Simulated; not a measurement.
Computed results, one entry a study.

```json
{"subject": "TiRu (Pm-3m): the cell at rest", "lattice_ang": [[3.0459, 0.0, 0.0], [0.0, 3.0459, 0.0], [0.0, 0.0, 3.0459]], "atoms": [["Ti", 0.5, 0.5, 0.5], ["Ru", 1.0, 1.0, 1.0]], "method": "DFT PBEsol, scalar-relativistic, plane waves, PAW; PAW set soft_1", "program": "unnamed code", "settings_of_one_run": "cutoff 420 eV, 16×16×16 k-mesh, Methfessel-Paxton occupations, smearing width 0.2 eV, PAW set soft 1", "cost": "3 runs, 4.5 s in all on 4 threads of AMD EPYC 9R45, shared host (the runs of this entry)", "notes": "The PAW files were made for PBE and serve the other functionals too.", "results": {"space_group_after_relaxation_within_0p01_a": "Pm-3m", "lattice_constant_a": "3.046 Å", "lattice_constant_b": "3.046 Å", "lattice_constant_c": "3.046 Å", "volume_per_atom": "14.1 Å³"}}
```

[Logs are printed without paths, hosts, clocks, repeated set-up lines and the standing remarks that a program may print on its own settings, such as how far it seeks lower states.]

[Hosts, paths, dates, database ids (printed as entryN), source tags and the programs' standing remarks are cut or masked in the printed files.]
